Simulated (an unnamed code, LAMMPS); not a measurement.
# A vacancy of Ga at several sites of amorphous 41Ga2O3-59SiO2 (mol %) (111 atoms): runs compared

Aim: make a vacancy of Ga at several sites of amorphous 41Ga2O3-59SiO2 (mol %) (111 atoms), relax each, and compare their energies.

Computed with the unnamed code: Kohn-Sham DFT, PBE, PAW (set soft_2), plane waves.

### Step 1. The cell as built

The cell holds 111 atoms: 24 Ga, 17 Si and 70 O. Cell: a = 10.870 Å, b = 10.870 Å, c = 10.870 Å, α = 90.0°, β = 90.0°, γ = 90.0°. 111 atoms (24 Fe, 17 Si, 70 O) placed at random at 3.3 g/cm³, melted at 5000 K for 10 ps at fixed volume with the Morse and Coulomb pair potential with partial charges (Pedone, Malavasi, Menziani, Cormack and Segre, J. Phys. Chem. B 110, 11780 (2006)). Quenched from 5000 K to 300 K at 50 K/ps and fixed volume, held 10 ps at zero pressure, then minimised at fixed cell. Then Fe was replaced by Ga and the cell scaled by 1.005 (the potential has no terms for the new elements, so the cell is a start for a DFT relaxation).

What the set-up can't give: The quench rate of 50 K/ps far exceeds what a furnace or splat quench reaches, so expect more defects and frozen-in strain than in a real sample. The network of bonds at the start is that of the classical potential that made the cell, and needn't be the one that DFT or experiment would give. The Brillouin zone is sampled at Γ only, in a cell whose shortest periodic width is 11 Å.

### Step 2. The reference run

The reference is a single point at the end of the relaxation.

Every defect cell starts from the geometry of this run and is relaxed in the fixed cell.

Its input, with most atom lines left out:

```yaml
crystal:
  lattice:
    - [10.8696, 0.0, 0.0]
    - [0.0, 10.8696, 0.0]
    - [0.0, 0.0, 10.8696]
  atoms:
    - { symbol: Ga, position: [0.74129, 0.77337, 0.08645] }
    - { symbol: Ga, position: [0.67239, 0.53915, 0.97249] }
    - { symbol: Ga, position: [0.39901, 0.85418, 0.68036] }
    - { symbol: Ga, position: [0.97944, 0.87167, 0.36552] }
    - { symbol: Ga, position: [0.50849, 0.74732, 0.28838] }
    - { symbol: Ga, position: [0.01776, 0.45496, 0.99692] }
    - { symbol: Ga, position: [0.82628, 0.82677, 0.55955] }
    [... atom lines 8 to 111 left out ...]
kpoints:
  mp_grid: { grid: [1, 1, 1] }
hamiltonian:
  xc: pbe
scf:
  occupations: { method: fixed }
output:
  forces: true
  stress: true
  populations: intrinsic
  dos:
    method: { smearing: { sigma: 0.15 } }
    de: 0.1
    projected: { site_lists: { Ga: [Ga], O: [O], Si: [Si] } }
  eigenvalues: true
  write_density: true
  write_potential: true
  volumetric_format: npy
```

```
free energy per atom   : -1273.6987 eV/atom
r.m.s. force component : 0.00893 eV/Å
pressure               : 6.543 GPa
```

Filled and empty levels are parted by 2.53 eV (at Γ alone); a semilocal functional tends to put such gaps too low. In a disordered cell it changes from sample to sample, and tail or defect levels can set it.

### Step 3. The runs

Each row is one run, on 4 threads of Arm Neoverse V2, shared host. The free energy is the program's total, comparable only between runs with the same functional, potentials and atoms.

| run | atoms | outcome | ionic steps, all passes | free energy (eV) | time | host memory (GiB) |
| --- | --- | --- | --- | --- | --- | --- |
| Single point at the start | 111 | converged | - | -141372.980 | 18 s | 2.0 |
| Relaxation | 111 | converged | 37 | -141380.554 | 8 min | 2.1 |
| Single point at the relaxed geometry | 111 | converged | - | -141380.554 | 28 s | 2.1 |
| Vacancy of Ga, site Ga13 | 110 | converged | 20 | -137589.462 | 16 min | 3.6 |
| Vacancy of Ga, site Ga14 | 110 | converged | 17 | -137590.701 | 15 min | 3.6 |
| Vacancy of Ga, site Ga22 | 110 | converged | 33 | -137589.849 | 30 min | 3.6 |
| Vacancy of Ga, site Ga2 | 110 | converged | 14 | -137590.506 | 13 min | 3.6 |
| Vacancy of Ga, site Ga20 | 110 | cut at the time limit | 7 | -137589.438 | 6.8 min | 3.5 |

In some runs the program notes that the exchange-correlation potential is rough where the density is thin.

The surroundings of site Ga14, the cheapest one, after relaxation: 14 atoms, nearest first, with positions taken from that point. Atoms keep their numbers of the cell before the removal, where the removed atom was number 14.

| atom | x | y | z | distance (Å) | bonds | moment (μB) |
| --- | --- | --- | --- | --- | --- | --- |
| O49 | -1.35 | -0.67 | 1.15 | 1.90 | 2 | 0.32 |
| O110 | -1.46 | 1.26 | 0.02 | 1.93 | 3 | 0.42 |
| Ga1 | -0.37 | 1.27 | -1.57 | 2.05 | 5 | 0.00 |
| O65 | -0.58 | -0.54 | -1.98 | 2.13 | 2 | 0.18 |
| O68 | 1.25 | 1.65 | -0.64 | 2.16 | 3 | 0.01 |
| O95 | 1.40 | -1.65 | 0.88 | 2.34 | 2 | 0.00 |
| O43 | 1.10 | 0.85 | 1.94 | 2.39 | 3 | 0.00 |
| Si30 | 1.44 | -0.72 | 2.15 | 2.69 | 4 | 0.00 |
| O101 | 2.46 | -0.58 | -1.86 | 3.14 | 3 | 0.03 |
| Si26 | -2.30 | 0.12 | 2.27 | 3.23 | 4 | 0.00 |
| Ga15 | -2.49 | -2.05 | 0.46 | 3.26 | 4 | 0.00 |
| Ga4 | 1.87 | 2.57 | 0.93 | 3.31 | 5 | 0.00 |
| O54 | -1.09 | -3.14 | -0.15 | 3.33 | 3 | 0.00 |
| Ga22 | 2.31 | 1.28 | -2.12 | 3.39 | 5 | 0.00 |

The column of bonds counts only the pairs O-Ga within 2.43 Å, O-Si within 2.16 Å; other neighbours, such as metal atoms beside each other in a compound, aren't counted, and periodic images can show an atom twice.

### Step 4. The sites compared

All these cells hold the same atoms, so their energies can be compared with no chemical potential.

| site | neighbours | mean distance (Å) | atoms within 6 Å | energy over the best site (eV) | before relaxation (eV) | gain on relaxing (eV) | moment (μB) |
| --- | --- | --- | --- | --- | --- | --- | --- |
| Ga14 | O6 | 2.04 | 80 | 0.00 | 0.51 | 1.93 | 3.0 |
| Ga2 | O4 | 1.88 | 82 | 0.20 | 0.00 | 1.23 | 3.0 |
| Ga22 | O5 | 1.92 | 78 | 0.85 | 0.94 | 1.51 | 3.0 |
| Ga13 | O4 | 1.86 | 78 | 1.24 | 0.98 | 1.16 | 3.0 |
| Ga20 * | O5 | 1.94 | 78 | 1.26 | 0.72 | 0.88 | - |

* The relaxation didn't finish, so this cell's energy would fall further, and differences against it can move either way. Neighbours are those of the relaxed host within 2.33 Å (O-Ga); other pairs aren't counted.

### Step 5. What came out

The cheapest site is Ga14 (6 neighbours, O6); the dearest, Ga20 (5 neighbours, O5, relaxation unfinished), costs 1.3 eV more. By coordination the energies over the best site are 0.20 to 1.24 eV with 4 neighbours, 0.85 to 1.26 eV with 5 neighbours and 0.00 eV with 6 neighbours. Relaxation changes the order: the best site before relaxing was Ga2.

Caveats: Defects are neutral and interact with their images. The reference ran with fixed occupations, but 5 of the 5 defect cells with fermi-dirac smearing of 0.025 eV, spin polarised. In a disordered cell the relaxation can also rearrange atoms far from the site. In the spin-polarised runs the search for a state of lower energy was switched off. Only 5 of the 24 Ga sites were tried; unless symmetry makes the others alike to these, a cheaper one may exist. A local or semilocal functional tends to spread out the unpaired spin of such defects. The pressure of 6.5 GPa shows the cell to be compressed for this functional.

The DFT runs together took 89 min of wall time.

[Logs are printed without paths, hosts, clocks, repeated set-up lines and the standing remarks that a program may print on its own settings, such as how far it seeks lower states.]

[Hosts, paths, dates, database ids (printed as entryN), source tags and the programs' standing remarks are cut or masked in the printed files.]
